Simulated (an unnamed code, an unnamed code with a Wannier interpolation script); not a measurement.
Rows from a G0W0 calculation on Ge3N4 (Fd-3m) (unnamed code; G0W0 on LDA, plane waves, PAW; 4×4×4 mesh, 598 empty bands, screening to 150 eV), in eV. Spin-orbit coupling is left out.

| row | k | band | start | Σx | Σc at the solution | Vxc |
| --- | --- | --- | --- | --- | --- | --- |
| A | (0.000, 0.250, -0.250) | c1 | 14.807 | -11.536 | -4.441 | -16.833 |
| B | Γ | c1 | 13.127 | -14.476 | -3.980 | -19.276 |
| C | (0.000, 0.250, -0.250) | v1 | 11.232 | -22.235 | 2.875 | -19.076 |
| D | (0.000, 0.250, -0.250) | c2 | 15.295 | -11.405 | -4.574 | -16.869 |
| E | Γ | c2 | 13.207 | -10.996 | -3.929 | -15.629 |
| F | Γ | v1 | 11.228 | -22.194 | 3.006 | -18.875 |

Q: Give the quasiparticle energies and the shift of each level.

The quasiparticle equation reads E = start + Σx + Σc(E) − Vxc.

| row | E (eV) | shift (eV) |
| --- | --- | --- |
| A | 15.663 | +0.856 |
| B | 13.946 | +0.820 |
| C | 10.947 | −0.285 |
| D | 16.184 | +0.889 |
| E | 13.910 | +0.703 |
| F | 10.915 | −0.313 |

The gap over the computed points goes from 1.89 eV to 2.96 eV.

Limits: not at the basis limit; no spin-orbit coupling.

Measured cost: 58 s on 1 × NVIDIA H100 80GB HBM3 (shared by up to 6 runs) with 3 threads of AMD EPYC 7R13 (Zen 3), shared host (unnamed code, G0W0, LDA, Ge3N4, 14 atoms, k-mesh 4×4×4, cutoff 420 eV, 598 empty bands, screening cutoff 150 eV, contour deformation).

[Runs of the session that timed out or met a known fault of the program may be left out.]

[Hosts, paths, dates, database ids (printed as entryN), source tags and the programs' standing remarks are cut or masked in the printed files.]
